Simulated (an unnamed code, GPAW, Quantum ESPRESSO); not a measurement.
# Angle-resolved view of monolayer GeS, part 3 of 8

How far below the vacuum do the levels of monolayer GeS lie, and where along the normal do they sit?

unnamed code, Quantum ESPRESSO 7.5 and GPAW 26.7.0; DFT, LDA, plane-wave PAW, default files, scalar-relativistic (the session's first sound run).

So far, ionisation potential, upper face (eV): step 3 (relaxing the atoms) 4.96.

### 4. Bands by layer (continued)

Shapes are the site's partial DOS without matrix elements, which overweights lines from ligand s bands. Emission peaks, by row:

| line | energy (eV) | height (%) |
| --- | --- | --- |
| Ge K-beta valence | -12.95 | 34.35 |
| Ge K-beta valence | -3.548 | 100 |
| Ge K-beta valence, E along x | -12.85 | 38.52 |
| Ge K-beta valence, E along x | -3.598 | 104.9 |
| Ge K-beta valence, E along y | -13.05 | 34.03 |
| Ge K-beta valence, E along y | -3.648 | 97.52 |
| Ge K-beta valence, E along z | -12.95 | 30.8 |
| Ge K-beta valence, E along z | -3.448 | 97.97 |
| Ge K-beta valence, E along z | -1.198 | 111.2 |
| Ge L3-N1 | -8.148 | 100 |
| Ge L3-N1 | -4.298 | 16.97 |
| Ge L3-N1 | -0.8983 | 38.77 |
| S K-beta | -8.148 | 34.79 |
| S K-beta | -3.648 | 92.94 |
| S K-beta | -2.598 | 100 |
| S K-beta, E along x | -8.198 | 36.85 |
| S K-beta, E along x | -3.548 | 87.35 |
| S K-beta, E along x | -2.548 | 93.04 |
| S K-beta, E along y | -8.098 | 33.49 |
| S K-beta, E along y | -3.748 | 89.83 |
| S K-beta, E along y | -2.498 | 102.3 |
| S K-beta, E along y | -0.7983 | 66.37 |
| S K-beta, E along z | -8.148 | 34.06 |
| S K-beta, E along z | -3.648 | 102.3 |
| S K-beta, E along z | -2.648 | 105.6 |
| S K-beta, E along z | -0.5983 | 66.13 |
| S L2,3 | -12.6 | 100 |
| S L2,3 | -8.048 | 8.173 |
| S L2,3 | -7.348 | 8.345 |

Broadened DOS, unweighted empty DOS against E, zero at the valence-band maximum; read off at these points:

E (eV), broadened DOS, unweighted empty DOS (states/eV/cell) and a bar:
```
    -0.97       0.00 
    -0.67       0.00 
    -0.47       0.00 
    -0.17       0.00 
     0.03       0.00 
     0.13       0.00 
     0.33       0.00 
     0.63       0.00 
     0.93       0.03 
     1.13       0.15 #
     1.43       0.64 #####
     1.73       1.48 ############
     1.93       1.97 ################
     2.23       2.60 #####################
     2.53       3.33 ###########################
     2.63       3.33 ###########################
     2.73       3.17 ##########################
     3.03       2.79 #######################
     3.33       3.50 #############################
     3.43       3.57 #############################
     3.53       3.44 ############################
     3.83       2.59 #####################
     4.13       2.87 #######################
     4.33       3.22 ##########################
     4.63       3.67 ##############################
```

The spectra weight each projected shell by its atomic cross section (Dirac–Hartree–Slater) and angular factor, for linear light with the analyser at 0° from the polarisation. Broadening, on top of any smearing of the DOS itself: a Gaussian of 0.45 eV and a Lorentzian of 0.1 eV plus 0 times the binding energy (full widths), Fermi edge at 20 K. Each atom is damped by exp[−depth/(λ cos θ)], θ = 75° from the normal, λ from the universal curve. Curves are cut 10 eV under the photon energy, above any shell that the free atom's threshold puts out of reach, or at the lower edge of the window: 11.2 eV at 21.2 eV, 26.3 eV at 100 eV, 26.3 eV at 150 eV, 26.3 eV at 1486.7 eV and 26.3 eV at 8047.8 eV. Dipole terms alone, which is rough above 3 keV; no background, satellites or final-state effects.

How the area divides among the shells (%):

| shell | 21.2 eV | 100 eV | 150 eV | 1486.7 eV | 8047.8 eV |
| --- | --- | --- | --- | --- | --- |
| Ge 4s | 0.0 | 2.2 | 1.3 | 7.7 | 46.1 |
| Ge 4p | 20.9 | 0.4 | 0.4 | 3.4 | 5.2 |
| Ge 3d | 0.0 | 82.5 | 89.1 | 74.8 | 16.9 |
| S 3s | 0.0 | 4.5 | 2.7 | 9.5 | 29.8 |
| S 3p | 79.1 | 10.4 | 6.4 | 4.5 | 2.0 |

Cross sections used, in Mb an electron:

| shell | 21.2 eV | 100 eV | 150 eV | 1486.7 eV | 8047.8 eV |
| --- | --- | --- | --- | --- | --- |
| Ge 4s | 0.0022 | 0.047 | 0.028 | 7.4e-4 | 2.2e-5 |
| Ge 4p | 0.73 | 0.016 | 0.012 | 3.6e-4 | 3.5e-6 |
| Ge 3d | - | 0.77 | 0.63 | 0.0019 | 3.0e-6 |
| S 3s | - | 0.12 | 0.067 | 9.8e-4 | 1.5e-5 |
| S 3p | 1.1 | 0.13 | 0.071 | 2.5e-4 | 8.4e-7 |

Regions along c: top from 10.1 to 14.1 Å, middle from 8.2 to 9.4 Å. The top region's edge passes close to a layer, so the weights are only a guide.

States with weight above 0.08 nearest the zero at X of the zone, within the window kept, -7.2 to 3.7 eV (levels that the program groups as degenerate share a row):

| E (eV) | weight, total | weight, top | weight, middle |
| --- | --- | --- | --- |
| -3.29 | 2.00 | 0.44 | 0.59 |
| -2.39 | 2.00 | 0.42 | 0.46 |
| -1.04 | 2.00 | 0.53 | 0.40 |
| 1.81 | 2.00 | 0.55 | 0.23 |
| 2.45 | 2.00 | 0.49 | 0.28 |
| 3.60 | 2.00 | 0.60 | 0.28 |

States with weight above 0.08 nearest the zero at Γ of the zone, within the window kept, -7.2 to 3.7 eV (levels that the program groups as degenerate share a row):

| E (eV) | weight, total | weight, top | weight, middle |
| --- | --- | --- | --- |
| -4.92 | 1.00 | 0.27 | 0.26 |
| -4.42 | 1.00 | 0.33 | 0.13 |
| -3.96 | 1.00 | 0.18 | 0.25 |
| -3.45 | 1.00 | 0.17 | 0.23 |
| -1.97 | 1.00 | 0.26 | 0.09 |
| -1.85 | 1.00 | 0.22 | 0.10 |
| -0.08 | 1.00 | 0.34 | 0.21 |
| 1.40 | 1.00 | 0.33 | 0.14 |
| 2.69 | 1.00 | 0.18 | 0.25 |
| 3.65 | 1.00 | 0.24 | 0.16 |

States with weight above 0.08 nearest the zero at Y of the zone, within the window kept, -7.2 to 3.7 eV (levels that the program groups as degenerate share a row):

| E (eV) | weight, total | weight, top | weight, middle |
| --- | --- | --- | --- |
| -2.88 | 2.00 | 0.59 | 0.58 |
| -2.26 | 2.00 | 0.36 | 0.38 |
| -0.42 | 2.00 | 0.42 | 0.48 |
| 2.20 | 2.00 | 0.57 | 0.20 |
| 3.19 | 2.00 | 0.49 | 0.28 |
| 3.55 | 2.00 | 0.61 | 0.27 |

States with weight above 0.08 nearest the zero at S of the zone, within the window kept, -7.2 to 3.7 eV (levels that the program groups as degenerate share a row):

| E (eV) | weight, total | weight, top | weight, middle |
| --- | --- | --- | --- |
| -5.07 | 2.00 | 0.42 | 0.45 |
| -4.07 | 2.00 | 0.49 | 0.30 |
| -1.63 | 2.00 | 0.67 | 0.40 |
| 3.48 | 2.00 | 0.60 | 0.42 |

The largest force component on a free atom is 0.059 eV/Å, a little over the usual target of 0.03 eV/Å.

### 5. Quantum ESPRESSO: self-consistent run

This step: DFT, LDA, plane waves, ultrasoft GBRV pseudopotentials, scalar-relativistic (Quantum ESPRESSO 7.5).

The main run's cell is run in Quantum ESPRESSO, with other potentials, to see which digits hang on the program.

scf.in reads:

```
&control
  calculation = 'scf'
  prefix = 'pes'
  outdir = './tmp'
  pseudo_dir = './pp'
  tprnfor = .true.
/
&system
  ibrav = 0
  nat = 4
  ntyp = 2
  ecutwfc = 40.0
  ecutrho = 200.0
  occupations = 'smearing'
  nbnd = 28
  smearing = 'fd'
  degauss = 0.00147
/
&electrons
  conv_thr = 4e-09
  mixing_beta = 0.3
  electron_maxstep = 120
  mixing_mode = 'local-TF'
/
ATOMIC_SPECIES
Ge 72.6300 ge_lda_v1.4.uspp.F.UPF
S 32.0600 s_lda_v1.4.uspp.F.UPF
CELL_PARAMETERS angstrom
 3.639577142 0.000000000 0.000000000
 0.000000000 4.116195224 0.000000000
 0.000000000 0.000000000 17.681039800
ATOMIC_POSITIONS crystal
Ge 0.750000000 0.615878710 0.571795556
S 0.250000000 1.009521290 0.560061573
S 0.750000000 0.509521290 0.439938426
Ge 0.250000000 0.115878710 0.428204444
K_POINTS automatic
8 6 1 0 0 0
```

Run with:

```
OMP_NUM_THREADS=1 mpirun -n 8 pw.x -nk 4 -in scf.in > scf.out
```

Numbers of over 12 decimals in the logs are rounded to 6 here.

What it wrote:

```text
Program PWSCF v.7.5 starts

     This program is part of the open-source Quantum ESPRESSO suite
     for quantum simulation of materials; please cite
         "P. Giannozzi et al., J. Phys.:Condens. Matter 21 395502 (2009);
         "P. Giannozzi et al., J. Phys.:Condens. Matter 29 465901 (2017);
         "P. Giannozzi et al., J. Chem. Phys. 152 154105 (2020);
          URL
     in publications or presentations arising from this work. More details at

     Parallel version (MPI & OpenMP), running on       8 processor cores
     Number of MPI processes:                 8
     Threads/MPI process:                     1

     MPI processes distributed on     1 nodes
     945 MiB available memory on the printing compute node when the environment starts

     Current dimensions of program PWSCF are:
     Max number of different atomic species (ntypx) = 10
     Max number of k-points (npk) =  40000
     Max angular momentum in pseudopotentials (lmaxx) =  4
     Message from routine setup:
     using ibrav=0 with symmetry is DISCOURAGED, use correct ibrav instead

     K-points division:     npool     =       4
     R & G space division:  proc/nbgrp/npool/nimage =       2
     Subspace diagonalization in iterative solution of the eigenvalue problem:
     a serial algorithm will be used

     Parallelization info
     --------------------
     sticks:   dense  smooth     PW     G-vecs:    dense   smooth      PW
     Min         428     336    103                42742    30496    5063
     Max         429     337    104                42749    30507    5072
     Sum         857     673    207                85491    61003   10135

     Using Slab Decomposition

     bravais-lattice index     =            0
     lattice parameter (alat)  =       6.8778  a.u.
     unit-cell volume          =    1787.5216 (a.u.)^3
     number of atoms/cell      =            4
     number of atomic types    =            2
     number of electrons       =        40.00
     number of Kohn-Sham states=           28
     kinetic-energy cutoff     =      40.0000  Ry
     charge density cutoff     =     200.0000  Ry
     scf convergence threshold =      4.0E-09
     mixing beta               =       0.3000
     number of iterations used =            8  local-TF  mixing
     Exchange-correlation=  SLA  PZ   NOGX NOGC
                           (   1   1   0   0   0   0   0)

     celldm(1)=   6.877804  celldm(2)=   0.000000  celldm(3)=   0.000000
     celldm(4)=   0.000000  celldm(5)=   0.000000  celldm(6)=   0.000000

     crystal axes: (cart. coord. in units of alat)
               a(1) = (   1.000000   0.000000   0.000000 )
               a(2) = (   0.000000   1.130954   0.000000 )
               a(3) = (   0.000000   0.000000   4.857993 )

     reciprocal axes: (cart. coord. in units 2 pi/alat)
               b(1) = (  1.000000  0.000000  0.000000 )
               b(2) = (  0.000000  0.884209  0.000000 )
               b(3) = (  0.000000  0.000000  0.205846 )

     PseudoPot. # 1 for Ge read from file:
     ./pp/ge_lda_v1.4.uspp.F.UPF
     Pseudo is Ultrasoft + core correction, Zval = 14.0
     Generated by new atomic code, or converted to UPF format
     Using radial grid of  873 points,  6 beta functions with:
                l(1) =   0
                l(2) =   0
                l(3) =   1
                l(4) =   1
                l(5) =   2
                l(6) =   2
     Q(r) pseudized with  8 coefficients,  rinner =    1.400   1.400   1.400
                                                       1.400   1.400

     PseudoPot. # 2 for S  read from file:
     ./pp/s_lda_v1.4.uspp.F.UPF
     Pseudo is Ultrasoft + core correction, Zval =  6.0
     Generated by new atomic code, or converted to UPF format
     Using radial grid of  907 points,  6 beta functions with:
                l(1) =   0
                l(2) =   0
                l(3) =   1
                l(4) =   1
                l(5) =   2
                l(6) =   2
     Q(r) pseudized with  8 coefficients,  rinner =    1.300   1.300   1.300
                                                       1.300   1.300

     atomic species   valence    mass     pseudopotential
     Ge               14.00    72.63000     Ge( 1.00)
     S                 6.00    32.06000     S ( 1.00)

      4 Sym. Ops. (no inversion) found ( 3 have fractional translation)

   Cartesian axes

     site n.     atom                  positions (alat units)
         1        Ge     tau(   1) = (   0.7500000   0.6965306   2.7777787  )
         2        S      tau(   2) = (   0.2500000   1.1417224   2.7207751  )
         3        S      tau(   3) = (   0.7500000   0.5762453   2.1372177  )
         4        Ge     tau(   4) = (   0.2500000   0.1310535   2.0802141  )

     number of k points=    20  Fermi-Dirac smearing, width (Ry)=  0.0015
                       cart. coord. in units 2pi/alat
        k(    1) = (   0.0000000   0.0000000   0.0000000), wk =   0.0416667
        k(    2) = (   0.0000000   0.1473682   0.0000000), wk =   0.0833333
        k(    3) = (   0.0000000   0.2947364   0.0000000), wk =   0.0833333
        k(    4) = (   0.0000000  -0.4421045   0.0000000), wk =   0.0416667
        k(    5) = (   0.1250000   0.0000000   0.0000000), wk =   0.0833333
        k(    6) = (   0.1250000   0.1473682   0.0000000), wk =   0.1666667
        k(    7) = (   0.1250000   0.2947364   0.0000000), wk =   0.1666667
        k(    8) = (   0.1250000  -0.4421045   0.0000000), wk =   0.0833333
        k(    9) = (   0.2500000   0.0000000   0.0000000), wk =   0.0833333
        k(   10) = (   0.2500000   0.1473682   0.0000000), wk =   0.1666667
        k(   11) = (   0.2500000   0.2947364   0.0000000), wk =   0.1666667
        k(   12) = (   0.2500000  -0.4421045   0.0000000), wk =   0.0833333
        k(   13) = (   0.3750000   0.0000000   0.0000000), wk =   0.0833333
        k(   14) = (   0.3750000   0.1473682   0.0000000), wk =   0.1666667
        k(   15) = (   0.3750000   0.2947364   0.0000000), wk =   0.1666667
        k(   16) = (   0.3750000  -0.4421045   0.0000000), wk =   0.0833333
        k(   17) = (  -0.5000000   0.0000000   0.0000000), wk =   0.0416667
        k(   18) = (  -0.5000000   0.1473682   0.0000000), wk =   0.0833333
        k(   19) = (  -0.5000000   0.2947364   0.0000000), wk =   0.0833333
        k(   20) = (  -0.5000000  -0.4421045   0.0000000), wk =   0.0416667

     Dense  grid:    85491 G-vectors     FFT dimensions: (  32,  36, 160)

     Smooth grid:    61003 G-vectors     FFT dimensions: (  30,  32, 135)

[...]

     total energy              =    -474.40226674 Ry
     estimated scf accuracy    <       0.00006232 Ry

     iteration #  9     ecut=    40.00 Ry     beta= 0.30
     Davidson diagonalization with overlap
     ethr =  1.56E-07,  avg # of iterations =  4.7

     negative rho (up, down):  3.105E-04 0.000E+00

     total energy              =    -474.40230055 Ry
     estimated scf accuracy    <       0.00002540 Ry

     iteration # 10     ecut=    40.00 Ry     beta= 0.30
     Davidson diagonalization with overlap
     ethr =  6.35E-08,  avg # of iterations =  7.1

     negative rho (up, down):  2.311E-04 0.000E+00

     total energy              =    -474.40230338 Ry
     estimated scf accuracy    <       0.00000100 Ry

     iteration # 11     ecut=    40.00 Ry     beta= 0.30
     Davidson diagonalization with overlap
     ethr =  2.51E-09,  avg # of iterations =  3.1

     negative rho (up, down):  4.581E-05 0.000E+00

     total energy              =    -474.40230405 Ry
     estimated scf accuracy    <       0.00000025 Ry

     iteration # 12     ecut=    40.00 Ry     beta= 0.30
     Davidson diagonalization with overlap
     ethr =  6.19E-10,  avg # of iterations =  3.0

     negative rho (up, down):  5.922E-05 0.000E+00

     total energy              =    -474.40230410 Ry
     estimated scf accuracy    <       0.00000002 Ry

     iteration # 13     ecut=    40.00 Ry     beta= 0.30
     Davidson diagonalization with overlap
     ethr =  4.52E-11,  avg # of iterations =  3.8

     negative rho (up, down):  5.991E-05 0.000E+00

     total energy              =    -474.40230412 Ry
     estimated scf accuracy    <       0.00000001 Ry

     iteration # 14     ecut=    40.00 Ry     beta= 0.30
     Davidson diagonalization with overlap
     ethr =  2.70E-11,  avg # of iterations =  2.0

     negative rho (up, down):  6.078E-05 0.000E+00

     End of self-consistent calculation

          k = 0.0000 0.0000 0.0000 (  7633 PWs)   bands (ev):

   -25.5455 -25.5367 -25.5352 -25.5327 -25.5146 -25.5040 -25.4937 -25.4867
   -25.4838 -25.4759 -15.8235 -13.7555  -8.8397  -6.1178  -5.6038  -5.1468
    -4.6403  -3.1527  -3.0429  -1.2656   0.2103   1.5001   2.4574   3.0577
     3.4142   3.9591   4.0453   5.2977

          k = 0.0000 0.1474 0.0000 (  7601 PWs)   bands (ev):

   -25.5447 -25.5369 -25.5357 -25.5335 -25.5129 -25.5037 -25.4931 -25.4871
   -25.4835 -25.4766 -15.6603 -13.7885  -9.2536  -7.0143  -5.3596  -4.5714
    -4.4734  -3.0137  -2.3205  -1.6481   0.4902   1.8040   1.8053   2.7465
     3.2919   4.1831   4.2293   4.3828

          k = 0.0000 0.2947 0.0000 (  7634 PWs)   bands (ev):

   -25.5427 -25.5374 -25.5371 -25.5352 -25.5089 -25.5037 -25.4918 -25.4883
   -25.4824 -25.4785 -15.2023 -14.0209  -9.6702  -8.3500  -4.8225  -4.0182
    -3.7154  -3.0677  -2.2298  -1.1854   0.6766   1.1504   1.9391   2.0040
     2.9638   3.4700   4.2549   4.8607

          k = 0.0000-0.4421 0.0000 (  7580 PWs)   bands (ev):

   -25.5399 -25.5399 -25.5366 -25.5366 -25.5054 -25.5054 -25.4900 -25.4900
   -25.4806 -25.4806 -14.5693 -14.5693  -9.3478  -9.3478  -4.0682  -4.0682
    -3.4449  -3.4449  -1.6100  -1.6100   1.0093   1.0093   2.0051   2.0051
     2.3628   2.3628   5.2167   5.2168

          k = 0.1250 0.0000 0.0000 (  7626 PWs)   bands (ev):

   -25.5440 -25.5379 -25.5334 -25.5334 -25.5139 -25.5042 -25.4941 -25.4878
   -25.4830 -25.4757 -15.6928 -13.6898  -9.0611  -6.4211  -5.6542  -5.0902
    -4.6766  -3.2971  -2.7166  -1.3711   0.3370   2.1316   2.1459   2.9030
     3.3133   4.1176   4.2267   4.7222

          k = 0.1250 0.1474 0.0000 (  7616 PWs)   bands (ev):

   -25.5434 -25.5383 -25.5340 -25.5337 -25.5122 -25.5039 -25.4937 -25.4882
[...]
3.4295   3.6631   4.3238   4.3315

          k = 0.1250 0.2947 0.0000 (  7611 PWs)   bands (ev):

[...]
3.5410   3.5706   4.4185   4.9197

          k = 0.1250-0.4421 0.0000 (  7602 PWs)   bands (ev):

[...]
3.1289   3.1289   5.3034   5.3034

          k = 0.2500 0.0000 0.0000 (  7640 PWs)   bands (ev):

[...]
3.6272   3.6552   4.4971   4.5909

          k = 0.2500 0.1474 0.0000 (  7642 PWs)   bands (ev):

[...]
3.7607   4.2224   4.5032   4.6576

          k = 0.2500 0.2947 0.0000 (  7637 PWs)   bands (ev):

[...]
3.6165   4.4846   4.8953   4.9005

          k = 0.2500-0.4421 0.0000 (  7640 PWs)   bands (ev):

[...]
4.2733   4.2733   5.2248   5.2248

          k = 0.3750 0.0000 0.0000 (  7630 PWs)   bands (ev):

[...]
2.2215   3.4203   4.7678   5.3031

          k = 0.3750 0.1474 0.0000 (  7648 PWs)   bands (ev):

[...]
3.4940   3.8782   4.9806   5.0121

          k = 0.3750 0.2947 0.0000 (  7649 PWs)   bands (ev):

[...]
4.2986   4.3316   5.3927   5.6806

          k = 0.3750-0.4421 0.0000 (  7682 PWs)   bands (ev):

[...]
4.7130   4.7130   5.7955   5.7955

          k =-0.5000 0.0000 0.0000 (  7602 PWs)   bands (ev):

[...]
2.4122   2.4122   5.5817   5.5817

          k =-0.5000 0.1474 0.0000 (  7632 PWs)   bands (ev):

[...]
-25.4757 -25.4757 -14.0127 -14.0127  -9.4315  -9.4315  -5.1131  -5.1131
    -3.9724  -3.9724  -2.3893  -2.3893   0.8298   0.8298   2.4827   2.4827
     2.9907   2.9907   5.3851   5.3851

          k =-0.5000 0.2947 0.0000 (  7674 PWs)   bands (ev):

   -25.5477 -25.5477 -25.5264 -25.5264 -25.5052 -25.5052 -25.4951 -25.4951
   -25.4756 -25.4756 -13.8441 -13.8441  -9.1957  -9.1957  -6.0020  -6.0020
    -4.7241  -4.7241  -2.7867  -2.7867   2.1120   2.1120   3.1047   3.1047
     4.5164   4.5164   5.4624   5.4624

          k =-0.5000-0.4421 0.0000 (  7680 PWs)   bands (ev):

   -25.5487 -25.5487 -25.5265 -25.5265 -25.5043 -25.5043 -25.4950 -25.4950
   -25.4756 -25.4756 -13.7523 -13.7523  -9.0778  -9.0778  -6.2550  -6.2550
    -5.2598  -5.2598  -2.8173  -2.8173   2.2873   2.2873   3.9329   3.9329
     4.5113   4.5113   6.3554   6.3555

     the Fermi energy is    -0.5111 ev

!    total energy              =    -474.40230412 Ry
     estimated scf accuracy    <          3.2E-09 Ry
     smearing contrib. (-TS)   =      -0.00000000 Ry
     internal energy E=F+TS    =    -474.40230412 Ry

     The total energy is F=E-TS. E is the sum of the following terms:
     one-electron contribution =   -1438.25636297 Ry
     hartree contribution      =     738.29546723 Ry
     xc contribution           =    -131.20636733 Ry
     ewald contribution        =     356.76495895 Ry

     convergence has been achieved in  14 iterations

     negative rho (up, down):  6.078E-05 0.000E+00

     Forces acting on atoms (cartesian axes, Ry/au):

     atom    1 type  1   force =     0.00000000   -0.00219869   -0.00199996
     atom    2 type  2   force =     0.00000000    0.00219869    0.00175004
     atom    3 type  2   force =     0.00000000    0.00219869   -0.00175004
     atom    4 type  1   force =     0.00000000   -0.00219869    0.00199996

     Total force =     0.005785     Total SCF correction =     0.000126

     XML data file, charge density, pseudopotentials, collected wavefunctions

     Called by init_run:

     Called by electrons:

     Called by c_bands:

     Called by *egterg:

     Called by h_psi:

     General routines

     Parallel routines

=------------------------------------------------------------------------------=
   JOB DONE.
=------------------------------------------------------------------------------=
```

This step gave:

```yaml
free_energy: -6454.5722 eV
fermi_energy: -0.5111 eV
gap_on_the_k_mesh: 1.396 eV
```

(Part 3 of 8 ends here.)

[Logs are printed without paths, hosts, clocks, repeated set-up lines and the standing remarks that a program may print on its own settings, such as how far it seeks lower states.]

[Hosts, paths, dates, database ids (printed as entryN), source tags and the programs' standing remarks are cut or masked in the printed files.]

[Maps of the electrostatic potential energy from the unnamed code leave out the sawtooth potential of an applied field or a dipole correction, so their vacuum need not be flat; work functions include it.]
